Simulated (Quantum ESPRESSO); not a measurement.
# InP (F-43m): phonons by level of theory, part 2 of 2

How much do the vibrations of InP (F-43m) move from one level of theory to another?

Quantum ESPRESSO 7.5; DFT LDA, scalar-relativistic, plane waves, PseudoDojo norm-conserving pseudopotentials.

So far. Step 11 (Zone-centre analysis, PBE, PseudoDojo NC): With PBE and PseudoDojo NC the highest optical mode lies at 285 cm⁻¹, -6.4 % from the first level, in a cell 7.3 % larger. Step 13 (Modes along a direction of q (0 0 1)): The field moves one mode, from 285 to 309 cm⁻¹; the others stay.

The database entry behind the starting cell differs from later determinations by our own check (0.1 to 0.3 % short, probably kX units), so it need not match the best structure at ambient conditions.

**16. Linear response at Γ, PBEsol, PseudoDojo NC**

It starts from a fresh copy of the ground state of step 15.

The input, ph.in:

```
phonons
&inputph
   prefix = 'x'
   outdir = './tmp'
   fildyn = 'g.dyn'
   tr2_ph = 1.0d-18
   epsil = .true.
/
0.000000000000 0.000000000000 0.000000000000
```

The run is started by

```sh
$ OMP_NUM_THREADS=1 mpirun -n 4 ph.x -nk 4 -in ph.in > ph.out
```

Wall time 10 min (4 MPI ranks of Intel Xeon at 2.50GHz (Skylake/Cascade Lake), shared host); 41 min of CPU time.

This step gave:

- miss of the charge sum rule: 0.05436 e
- largest acoustic frequency at the zone centre before the sum rule: -4.96 cm⁻¹
- highest optical zone-centre mode (no LO-TO term): 296.4 cm⁻¹
- lowest optical zone-centre mode: 296.4 cm⁻¹
- mean high-frequency dielectric constant: 15.15
- largest Born charge in size (third of the trace): 2.598 e

Born charge (rows field, columns displacement), before the sum rule (e), principal values of the symmetric part by kind of site:

| atom | atoms with these values | low | middle | high | mean |
| --- | --- | --- | --- | --- | --- |
| In1 | 1 | 2.54 | 2.54 | 2.54 | 2.54 |
| P2 | 1 | -2.60 | -2.60 | -2.60 | -2.60 |

In full for In1:

```
2.54 0.00 0.00
0.00 2.54 0.00
0.00 0.00 2.54
```

The acoustic modes at Γ come out as far as 5.0 cm⁻¹ from zero, where they should vanish, a small numerical error; the Born charges miss their sum rule by 0.054 e, too much: mesh or cutoff is short for the field response.

**17. Modes with the sum rule, PBEsol, PseudoDojo NC**

The input, dynmat.in:

```
&input
   fildyn = 'g.dyn'
   asr = 'simple'
   fileig = 'dynmat.eig'
   lperm = .true.
/
```

The run is started by

```sh
$ dynmat.x -in dynmat.in > dynmat.out
```

It took 0.77 s on 1 thread.

Read from the output:

| Item | Value |
| --- | --- |
| mean static dielectric constant | 18.13 |

Unit eigenvectors of the mass-weighted matrix after the sum rule; no LO-TO term. The modes at Γ (shares of kinetic energy by element, %):

| mode | frequency (cm⁻¹) | symmetry | In % | P % |
| --- | --- | --- | --- | --- |
| 1 | 0.0 | acoustic | 79 | 21 |
| 2 | 0.0 | acoustic | 79 | 21 |
| 3 | 0.0 | acoustic | 79 | 21 |
| 4 | 296.4 | T2 | 21 | 79 |
| 5 | 296.4 | T2 | 21 | 79 |
| 6 | 296.4 | T2 | 21 | 79 |

With PBEsol and PseudoDojo NC the highest optical mode lies at 296 cm⁻¹, -2.6 % from the first level, in a cell 3.0 % larger.

**18. A frozen mode, PBEsol, PseudoDojo NC**

The input, frozen.in:

```
&control
   calculation = 'scf'
   prefix = 'x'
   outdir = './tmp'
   pseudo_dir = './pseudo'
   tprnfor = .true.
/
&system
   ibrav = 0
   nat = 2
   ntyp = 2
   ecutwfc = 70.0
   occupations = 'fixed'
   nbnd = 11
/
&electrons
   conv_thr = 1.0d-11
   mixing_beta = 0.7
   electron_maxstep = 100
/
ATOMIC_SPECIES
 In    114.8180  In.upf
 P      30.9738  P.upf
CELL_PARAMETERS angstrom
     0.000000000    2.940509663    2.940509663
     2.940509663    0.000000000    2.940509663
     2.940509663    2.940509663    0.000000000
ATOMIC_POSITIONS crystal
 In     0.000688047  -0.000688047  -0.000688047
 P      0.247449422   0.252550578   0.252550578
K_POINTS automatic
 10 10 10 0 0 0
```

The run is started by

```sh
$ OMP_NUM_THREADS=1 mpirun -n 4 pw.x -nk 4 -in frozen.in > frozen.out
```

Elapsed: 96 s, on 4 MPI ranks; 6.2 min of CPU time.

This step gave:

```yaml
gap_on_the_k_mesh: 0.5235 eV
frequency_from_the_forces: 296.3 cm⁻¹
frequency_from_linear_response: 296.4 cm⁻¹
```

The forces give 296.3 cm⁻¹ against 296.4 cm⁻¹ from linear response after the sum rule.

**19. Modes along a direction of q (0 0 1)**

The input, dynmat.in:

```
&input
   fildyn = 'g.dyn'
   asr = 'simple'
   fileig = 'dynmat.eig'
   q(1) = 0.0
   q(2) = 0.0
   q(3) = 1.0
/
```

The run is started by

```sh
$ dynmat.x -in dynmat.in > dynmat.out
```

Wall time 0.72 s (1 thread).

Read from the output:

```
highest mode moved by the LO-TO term : 324.3 cm⁻¹
```

Zone-centre frequencies as printed; negative means imaginary. Modes:

| mode | frequency (cm⁻¹) |
| --- | --- |
| 1 | 0 |
| 2 | 0 |
| 3 | 0 |
| 4 | 296.4 |
| 5 | 296.4 |
| 6 | 324.3 |

The field moves one mode, from 296 to 324 cm⁻¹; the others stay.

**20. All levels side by side**

Simple sum rule. Levels:

| functional | potentials | ecutwfc (Ry) | k mesh | volume (Å³/atom) | pressure (GPa) | gap (eV) | optical mode 1 (cm⁻¹) | optical mode 2 (cm⁻¹) | optical mode 3 (cm⁻¹) | mean ε∞ | CPU time (s) |
| --- | --- | --- | --- | --- | --- | --- | --- | --- | --- | --- | --- |
| LDA | PseudoDojo norm-conserving | 70 | 10x10x10 | 24.68 | 0 | 0.595 | 304.2 | 304.2 | 304.2 | 14.63 | 2411 |
| PBE | PseudoDojo norm-conserving | 70 | 10x10x10 | 26.48 | 0.01 | 0.433 | 284.6 | 284.6 | 284.6 | 19.11 | 2756 |
| PBEsol | PseudoDojo norm-conserving | 70 | 10x10x10 | 25.43 | 0.01 | 0.559 | 296.4 | 296.4 | 296.4 | 15.14 | 2590 |

**21. Results**

* space group after relaxation: F-43m
* volume per atom: 24.7 Å³
* gap on the k-mesh: 0.595 eV
* highest optical zone-centre mode (no LO-TO term): 304.2 cm⁻¹
* highest mode moved by the LO-TO term (probably not converged in the k mesh): 331.8 cm⁻¹
* mean high-frequency dielectric constant (probably not converged in the k mesh): 14.6
* largest Born charge in size (third of the trace) (probably not converged in the k mesh): 2.53 e
* mean static dielectric constant (probably not converged in the k mesh): 17.4
* imaginary optical modes at the zone centre, first level (no q mesh in this session): none
* highest listed optical mode, LDA with PseudoDojo NC: 304.2 cm⁻¹
* highest listed optical mode, PBE with PseudoDojo NC: 284.6 cm⁻¹
* highest listed optical mode, PBEsol with PseudoDojo NC: 296.4 cm⁻¹

**Reading.** Counted from their means, the levels span 7.1 % in volume and 6.6 % in the highest listed mode. Levels with a larger cell give a softer mode. ε∞ runs from 14.63 to 19.11 over the levels. At the LDA level the optical modes of InP (F-43m) at the zone centre (no LO-TO term) lie at 304 cm⁻¹. Along the directions run, the highest mode that the macroscopic field moves lies at 332 cm⁻¹. Lattice motion raises the mean dielectric constant from 14.63 to 17.41. The Born charges miss their sum rule by 0.054 e, a sign that the k mesh or the cutoff is short for the field response. ε∞, the Born charges and what follows from them are probably not converged in the k mesh. The Lyddane-Sachs-Teller relation holds: (ωLO/ωTO)² is 1.19 and ε₀/ε∞ is 1.19. These are harmonic frequencies at zero temperature: anharmonic shifts and linewidths and thermal expansion are left out.

Computed beside measured:

```
             quantity  measured  LDA PseudoDojo norm-conserving, Quantum ESPRESSO  PBE PseudoDojo norm-conserving, Quantum ESPRESSO  PBEsol PseudoDojo norm-conserving, Quantum ESPRESSO
Raman mode, TO (cm⁻¹)     306.9                                      304 (-0.9 %)                                      285 (-7.3 %)                                         296 (-3.4 %)
```

Measured values from pmc:9331096 (2022).

Verdict: The Raman mode is off by -0.9 % at LDA PseudoDojo norm-conserving, Quantum ESPRESSO: good agreement. The grades are ours: good and fair within 3 and 7 % for the Raman mode. Zero-point motion and thermal expansion are not in the computed Raman mode. Limits of convergence are named above.

[Host names and launcher messages were left out of these logs when they were recorded.]

[Logs are printed without paths, hosts, clocks, repeated set-up lines and the standing remarks that a program may print on its own settings, such as how far it seeks lower states.]

[Hosts, paths, dates, database ids (printed as entryN), source tags and the programs' standing remarks are cut or masked in the printed files.]
